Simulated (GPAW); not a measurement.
SrTiO3 (Tausonite), treated twice.

```cif
data_structure
_symmetry_space_group_name_H-M 'P 1'
_symmetry_Int_Tables_number 1
_cell_length_a 3.9053
_cell_length_b 3.9053
_cell_length_c 3.9053
_cell_angle_alpha 90.000
_cell_angle_beta 90.000
_cell_angle_gamma 90.000
_cell_volume 59.56
loop_
_atom_site_label
_atom_site_type_symbol
_atom_site_fract_x
_atom_site_fract_y
_atom_site_fract_z
_atom_site_occupancy
Sr1 Sr 0.50000 0.50000 0.50000 1
Ti2 Ti 0.00000 0.00000 0.00000 1
O3 O 0.50000 0.00000 0.00000 1
O4 O 0.00000 0.50000 0.00000 1
O5 O 0.00000 0.00000 0.50000 1
```

The cell and positions come from the Crystallography Open Database and are kept as given unless a step says otherwise.

The first (GPAW, G0W0 on PBE, PAW, 4×4×4 mesh, 411 bands, screening to 210 eV, Godby-Needs plasmon pole) moved the gap on the mesh from 1.90 eV to 3.90 eV.

Q: What gap does the second give (GPAW, one-shot HSE06 on PBE, PAW, 4×4×4 mesh, static)?

4.25 eV, that is +0.36 eV from the first. A hybrid holds a fixed share of exchange, and no screening is computed.

The 4×4×4 mesh is coarse for this cell, which bears on the long-range parts of exchange and screening.

Measured cost of this study's runs, whether or not they are used above (GPAW, SrTiO3, 5 atoms, cutoff 600 eV), all on 4 MPI ranks of Arm Neoverse V1, shared host:

| run | level | k-mesh | bands | screening cutoff | frequencies | wall time |
| --- | --- | --- | --- | --- | --- | --- |
| SCF | PBE | 6×6×6 | – | – | – | 11 s |
| states at fixed density | PBE | 4×4×4 | 895 | – | – | 43 s |
| G0W0 | PBE | 4×4×4 | 411 | 210 eV | plasmon pole | 6.8 min |
| hybrid levels | HSE06 on PBE | 4×4×4 | – | – | – | 4.7 s |

Each time is that of one step. Some steps read the files of earlier runs, which need not all be listed here.

[Paths, hosts, dates, memory and timing lines, banners, echoed tables and standing remarks are left out of the program output.]

[Logs are printed without paths, hosts, clocks, repeated set-up lines and the standing remarks that a program may print on its own settings, such as how far it seeks lower states.]

[Runs of the session that timed out or met a known fault of the program may be left out.]

[Hosts, paths, dates, database ids (printed as entryN), source tags and the programs' standing remarks are cut or masked in the printed files.]
